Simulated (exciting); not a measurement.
# Core excitons at the I L₃ edge of AgI

Aim: the I L₃ absorption edge of AgI with the electron–hole interaction treated explicitly, and what each term of the kernel does.

Main program and level: exciting sodium; X-ray absorption, core-level Bethe-Salpeter equation, exchange and statically screened direct term, Tamm-Dancoff, all-electron LAPW+lo LDA.

Report form: the programs' logs are mostly left out.

## Step 1: The structure

It takes space group Fm-3m (No. 225, cubic). Conventional cell: a = 6.067 Å, b = 6.067 Å, c = 6.067 Å, α = 90.00°, β = 90.00°, γ = 90.00°. Nearest to I lie 6 Ag at 3.03 Å. Nearest to Ag lie 6 I at 3.03 Å. Farther neighbours and most contacts between anions are not listed.

As a file:

```
I Ag
1.0
     0.00000    3.03350    3.03350
     3.03350    0.00000    3.03350
     3.03350    3.03350    0.00000
I Ag
1 1
Cartesian
  3.0335 3.0335 3.0335
  0.0000 0.0000 0.0000
```

Differences between curves are given as r.m.s. difference over r.m.s. height.

## Step 2: The self-consistent potential

The species files are the program's own, with muffin-tin radii set in the input.

File input.xml:

```
<input>
  <title>AgI</title>
  <structure speciespath="." autormt="false" epslat="1.0e-5">
    <crystal>
      <basevect>0.0000000000 5.7324841980 5.7324841980</basevect>
      <basevect>5.7324841980 0.0000000000 5.7324841980</basevect>
      <basevect>5.7324841980 5.7324841980 0.0000000000</basevect>
    </crystal>
    <species speciesfile="I.xml" rmt="2.300">
      <atom coord="0.5000000000 0.5000000000 0.5000000000"/>
    </species>
    <species speciesfile="Ag.xml" rmt="2.300">
      <atom coord="0.0000000000 0.0000000000 0.0000000000"/>
    </species>
  </structure>
  <groundstate do="fromscratch" xctype="LDA_PW" ngridk="4 4 4" rgkmax="7" gmaxvr="14" nempty="8" swidth="0.001" maxscl="100" epsengy="1e-5"/>
</input>
```

Run with:

```sh
> OMP_NUM_THREADS=1 mpirun -n 2 exciting
```

Wall time 68 s (2 MPI ranks of Intel Xeon at 2.50GHz (Skylake/Cascade Lake), shared host).

The warnings file holds hints only, no warning.

The mesh shows a gap of 0.34 eV. Core levels (Dirac, from the valence top):

```
atom  level  energy (eV)
   I  2s1/2      -5080.8
   I  2p1/2      -4769.1
   I  2p3/2      -4470.8
   I  3s1/2      -1020.6
   I  3p1/2       -891.5
   I  3p3/2       -835.4
   I  3d3/2       -607.1
   I  3d5/2       -595.3
   I  4s1/2       -174.4
   I  4p1/2       -129.3
   I  4p3/2       -118.3
```

## Step 3: A richer basis for the empty states

Each species file gets more local orbitals, built from u and its energy derivative at 0.15 Ha and u at 0.9 Ha.

input.xml is that of step 2.

File SPECIES.xml, added lines:

```
<lo l="L">  <!-- L = 0, 1, 2 -->
  <wf matchingOrder="0" trialEnergy="0.1500" searchE="false"/>
  <wf matchingOrder="1" trialEnergy="0.1500" searchE="false"/>
  <wf matchingOrder="0" trialEnergy="0.9000" searchE="false"/>
</lo>
```

Run with:

```sh
> OMP_NUM_THREADS=1 mpirun -n 2 exciting
```

It took 72 s on 2 MPI ranks.

Against the first ground state the total energy moves by -5 meV an atom and the gap by -0.01 eV.

## Step 4: Screening, kernels and BSE for I atom 1

The absorber has 6 Ag at 3.03 Å (octahedral, site symmetry m-3m).

input.xml, as its differences from that of step 3:

```diff
@@ -15,3 +15,19 @@
   </structure>
-  <groundstate do="fromscratch" xctype="LDA_PW" ngridk="4 4 4" rgkmax="7" gmaxvr="14" nempty="8" swidth="0.001" maxscl="100" epsengy="1e-5"/>
+  <groundstate do="skip" xctype="LDA_PW" ngridk="4 4 4" rgkmax="7" gmaxvr="14" nempty="8" swidth="0.001" maxscl="100" epsengy="1e-5"/>
+  <xs xstype="BSE" ngridk="4 4 4" ngridq="4 4 4" vkloff="0.097 0.273 0.493" rgkmax="7" nempty="25" gqmax="3" lmaxapwwf="5" lmaxemat="3" broad="0.05659" tevout="true">
+    <energywindow intv="163.868 165.485" points="439"/>
+    <screening screentype="full" nempty="45"/>
+    <BSE xas="true" xasspecies="1" xasatom="1" xasedge="L3" bsetype="singlet" nstlxas="1 21"/>
+    <qpointset>
+      <qpoint>0 0 0</qpoint>
+    </qpointset>
+    <plan>
+      <doonly task="xsgeneigvec"/>
+      <doonly task="writepmatxs"/>
+      <doonly task="scrgeneigvec"/>
+      <doonly task="scrwritepmat"/>
+      <doonly task="screen"/>
+      <doonly task="scrcoulint"/>
+    </plan>
+  </xs>
 </input>
```

File input.xml for the exchange start (cutoff and plan only):

```
  gqmax="2"
  <plan>
    <doonly task="exccoulint"/>
  </plan>
```

File input.xml for the last start (plan only):

```
  <plan>
    <doonly task="bse"/>
  </plan>
```

Run with:

```sh
> OMP_NUM_THREADS=1 mpirun -n 2 exciting
> OMP_NUM_THREADS=1 mpirun -n 2 exciting
> OMP_NUM_THREADS=2 exciting
```

Elapsed: 46 min, on 2 MPI ranks.

Wall time by task: xsgeneigvec 19 s, writepmatxs 54 s, scrgeneigvec 16 s, scrwritepmat 12 s, screen 5.9 min, scrcoulint 16 min, exccoulint 18 min, bse 4.9 min.

The I L₃ spectrum of I atom 1 (energy from the Kohn–Sham onset, core level to the lowest empty state found on the meshes used, 4471.07 eV; the ground-state mesh sets it, and the shifted mesh has its lowest transition 0.40 eV above it; Im ε scaled to the maximum of the singlet run; cut below the end of the band set):

| E (eV) | Im ε |
| --- | --- |
| -8.5 | 0.03 |
| -8.0 | 0.03 |
| -7.5 | 0.03 |
| -7.0 | 0.03 |
| -6.5 | 0.04 |
| -6.0 | 0.04 |
| -5.5 | 0.04 |
| -5.0 | 0.04 |
| -4.5 | 0.05 |
| -4.0 | 0.05 |
| -3.5 | 0.06 |
| -3.0 | 0.07 |
| -2.5 | 0.08 |
| -2.0 | 0.09 |
| -1.5 | 0.10 |
| -1.0 | 0.12 |
| -0.5 | 0.15 |
| 0.0 | 0.18 |
| 0.5 | 0.22 |
| 1.0 | 0.26 |
| 1.5 | 0.30 |
| 2.0 | 0.35 |
| 2.5 | 0.40 |
| 3.0 | 0.46 |
| 3.5 | 0.52 |
| 4.0 | 0.59 |
| 4.5 | 0.65 |
| 5.0 | 0.70 |
| 5.5 | 0.71 |
| 6.0 | 0.69 |
| 6.5 | 0.68 |
| 7.0 | 0.66 |
| 7.5 | 0.67 |
| 8.0 | 0.69 |
| 8.5 | 0.73 |
| 9.0 | 0.78 |
| 9.5 | 0.83 |
| 10.0 | 0.88 |
| 10.5 | 0.93 |
| 11.0 | 0.96 |
| 11.5 | 0.99 |
| 12.0 | 1.00 |
| 12.5 | 0.99 |
| 13.0 | 0.96 |
| 13.5 | 0.93 |
| 14.0 | 0.90 |
| 14.5 | 0.88 |
| 15.0 | 0.87 |
| 15.5 | 0.85 |
| 16.0 | 0.83 |
| 16.5 | 0.80 |
| 17.0 | 0.78 |
| 17.5 | 0.77 |
| 18.0 | 0.76 |
| 18.5 | 0.76 |
| 19.0 | 0.76 |
| 19.5 | 0.74 |
| 20.0 | 0.71 |

Maxima (height): 5.4 eV (0.71) and 12.0 eV (1.00).

The Hamiltonian has 5376 rows. The lowest groups of eigenvalues and the brightest ones, on the scale above (the program counts from the shifted mesh's onset, 0.40 eV higher). Core spinors bring spin-forbidden partners, so dark means forbidden by spin or by symmetry, and the shifted mesh splits states that symmetry would keep together:

```csv
energy (eV),states within 10 meV,relative strength
0.104,4,0.16
0.276,4,0.17
0.292,4,0.15
0.705,4,0.16
0.808,8,0.45
0.869,4,0.048
4.863,4,1.00
10.157,8,0.88
10.878,12,0.83
11.164,8,0.72
11.654,4,0.59
12.110,8,0.59
```

## Step 5: Independent particles

input.xml, as its differences from that of step 4:

```diff
@@ -19,3 +19,3 @@
     <screening screentype="full" nempty="45"/>
-    <BSE xas="true" xasspecies="1" xasatom="1" xasedge="L3" bsetype="singlet" nstlxas="1 21"/>
+    <BSE xas="true" xasspecies="1" xasatom="1" xasedge="L3" bsetype="IP" nstlxas="1 21"/>
     <qpointset>
@@ -24,8 +24,3 @@
     <plan>
-      <doonly task="xsgeneigvec"/>
-      <doonly task="writepmatxs"/>
-      <doonly task="scrgeneigvec"/>
-      <doonly task="scrwritepmat"/>
-      <doonly task="screen"/>
-      <doonly task="scrcoulint"/>
+      <doonly task="bse"/>
     </plan>
```

Run with:

```sh
> OMP_NUM_THREADS=2 exciting
```

Elapsed: 4.5 s, on 2 threads.

Maxima (height): 13.4 eV (0.96) and 19.9 eV (0.96). Against the singlet run the r.m.s. difference is 22 %. Moving the earlier curve by +2.4 eV leaves 11 %. The highest maximum lies at 13.4 eV (0.96), against 12.0 eV (1.00).

## Step 6: Exchange alone

input.xml, as its differences from that of step 5:

```diff
@@ -19,3 +19,3 @@
     <screening screentype="full" nempty="45"/>
-    <BSE xas="true" xasspecies="1" xasatom="1" xasedge="L3" bsetype="IP" nstlxas="1 21"/>
+    <BSE xas="true" xasspecies="1" xasatom="1" xasedge="L3" bsetype="RPA" nstlxas="1 21"/>
     <qpointset>
```

Run with:

```sh
> OMP_NUM_THREADS=2 exciting
```

Wall time 6.1 min (2 threads).

Maxima (height): 13.4 eV (0.96) and 19.9 eV (0.96). The spectrum is that of the independent-particle run within 1 %.

## Step 7: A changed run

In this try the input is made faulty on purpose, to show what that does.

input.xml, as its differences from that of step 6:

```diff
@@ -16,6 +16,6 @@
   <groundstate do="skip" xctype="LDA_PW" ngridk="4 4 4" rgkmax="7" gmaxvr="14" nempty="8" swidth="0.001" maxscl="100" epsengy="1e-5"/>
-  <xs xstype="BSE" ngridk="4 4 4" ngridq="4 4 4" vkloff="0.097 0.273 0.493" rgkmax="7" nempty="25" gqmax="3" lmaxapwwf="5" lmaxemat="3" broad="0.05659" tevout="true">
+  <xs xstype="BSE" ngridk="4 4 4" ngridq="4 4 4" vkloff="0.097 0.273 0.493" rgkmax="7" nempty="25" gqmax="0.6" lmaxapwwf="5" lmaxemat="3" broad="0.05659" tevout="true">
     <energywindow intv="163.868 165.485" points="439"/>
     <screening screentype="full" nempty="45"/>
-    <BSE xas="true" xasspecies="1" xasatom="1" xasedge="L3" bsetype="RPA" nstlxas="1 21"/>
+    <BSE xas="true" xasspecies="1" xasatom="1" xasedge="L3" bsetype="singlet" nstlxas="1 21"/>
     <qpointset>
@@ -24,3 +24,6 @@
     <plan>
-      <doonly task="bse"/>
+      <doonly task="xsgeneigvec"/>
+      <doonly task="screen"/>
+      <doonly task="scrcoulint"/>
+      <doonly task="exccoulint"/>
     </plan>
```

Run with:

```sh
> OMP_NUM_THREADS=1 mpirun -n 2 exciting
```

Run time: 92 s. Hardware: 2 MPI ranks.

The run ended with an error.

The program's message: “Error(zinvert_lapack): zgetrf returned non-zero info :       -4”

What this input changed: cutoff of the screened term (bohr⁻¹) from 3 to 0.6 and cutoff of the exchange term (bohr⁻¹) from 2 to 0.6.

## Step 8: Ground state with other settings

File input.xml:

```
<input>
  <title>AgI</title>
  <structure speciespath="." autormt="false" epslat="1.0e-5">
    <crystal>
      <basevect>0.0000000000 5.7324841980 5.7324841980</basevect>
      <basevect>5.7324841980 0.0000000000 5.7324841980</basevect>
      <basevect>5.7324841980 5.7324841980 0.0000000000</basevect>
    </crystal>
    <species speciesfile="I.xml" rmt="2.300">
      <atom coord="0.5000000000 0.5000000000 0.5000000000"/>
    </species>
    <species speciesfile="Ag.xml" rmt="2.300">
      <atom coord="0.0000000000 0.0000000000 0.0000000000"/>
    </species>
  </structure>
  <groundstate do="fromscratch" xctype="LDA_PW" ngridk="4 4 4" rgkmax="7" gmaxvr="14" nempty="8" swidth="0.001" maxscl="3" epsengy="1e-5"/>
</input>
```

SPECIES.xml, added lines is that of step 3.

Run with:

```sh
> OMP_NUM_THREADS=1 mpirun -n 2 exciting
```

It took 12 s on 2 MPI ranks.

The run stopped without converging, so none of its numbers is a property of the system.

The fault put into the input: the self-consistent loop is cut at three steps.

## Step 9: From independent particles to the full kernel

```csv
level,curve passes 0.15 (eV),highest maximum (eV),its height
IP,1.2,13.4,0.96
RPA,1.2,13.4,0.96
singlet,-0.5,12.0,1.00
```

```csv
E (eV),IP,RPA,singlet
-8.0,0.02,0.02,0.03
-7.0,0.02,0.02,0.03
-6.0,0.03,0.03,0.04
-5.0,0.03,0.03,0.04
-4.0,0.04,0.04,0.05
-3.0,0.05,0.05,0.07
-2.0,0.06,0.06,0.09
-1.0,0.07,0.07,0.12
0.0,0.10,0.10,0.18
1.0,0.14,0.14,0.26
2.0,0.19,0.19,0.35
3.0,0.26,0.26,0.46
4.0,0.33,0.33,0.59
5.0,0.43,0.43,0.70
6.0,0.52,0.52,0.69
7.0,0.53,0.53,0.66
8.0,0.53,0.53,0.69
9.0,0.58,0.58,0.78
10.0,0.68,0.68,0.88
11.0,0.79,0.79,0.96
12.0,0.89,0.89,1.00
13.0,0.96,0.96,0.96
14.0,0.96,0.96,0.90
15.0,0.94,0.94,0.87
16.0,0.95,0.95,0.83
17.0,0.93,0.93,0.78
18.0,0.90,0.90,0.76
19.0,0.93,0.93,0.76
20.0,0.96,0.96,0.71
```

## Step 10: Results

```json
{
 "absorber and edge": "I L₃, atom 1",
 "surroundings": "6 Ag at 3.03 Å (octahedral, site symmetry m-3m)",
 "first bright state": "0.10 eV from the Kohn–Sham onset, on this mesh",
 "highest maximum": "12.0 eV",
 "cost of the BSE run": "46 min on 2 MPI ranks of Intel Xeon at 2.50GHz (Skylake/Cascade Lake), shared host; the last task ran on as many threads"
}
```

In words: Is a core exciton bound? Undecided on this mesh: the first bright state (over 5 % of the brightest) lies at 0.10 eV from the Kohn–Sham onset and at -0.30 eV from the lowest bare transition of its own mesh. Exchange alone changes the independent-particle spectrum by 0.0 % r.m.s. With 64 k points the binding energies are rough, and fine structure above the first lines is partly noise of the mesh. The kernel cutoff is low for a compact core orbital, so the effect of exchange is a lower bound. The zero comes from the unshifted 4×4×4 ground-state mesh; it is exact only where the band minimum lies on that mesh. The conduction states carry no spin here, so the exchange coupling to the spinor core hole is only partly held. This core level is treated alone, with no coupling to its spin–orbit partner. The Kohn–Sham onset, 4471 eV, is no photon energy (tabulated edge of the element: 4557 eV): the scale needs a rigid shift. No quasiparticle correction widens the gap or stretches the bands. Vibrations and energy-dependent lifetimes are left out. The structure is a published determination, not relaxed.

[Logs are printed without paths, hosts, clocks, repeated set-up lines and the standing remarks that a program may print on its own settings, such as how far it seeks lower states.]

[Hosts, paths, dates, database ids (printed as entryN), source tags and the programs' standing remarks are cut or masked in the printed files.]
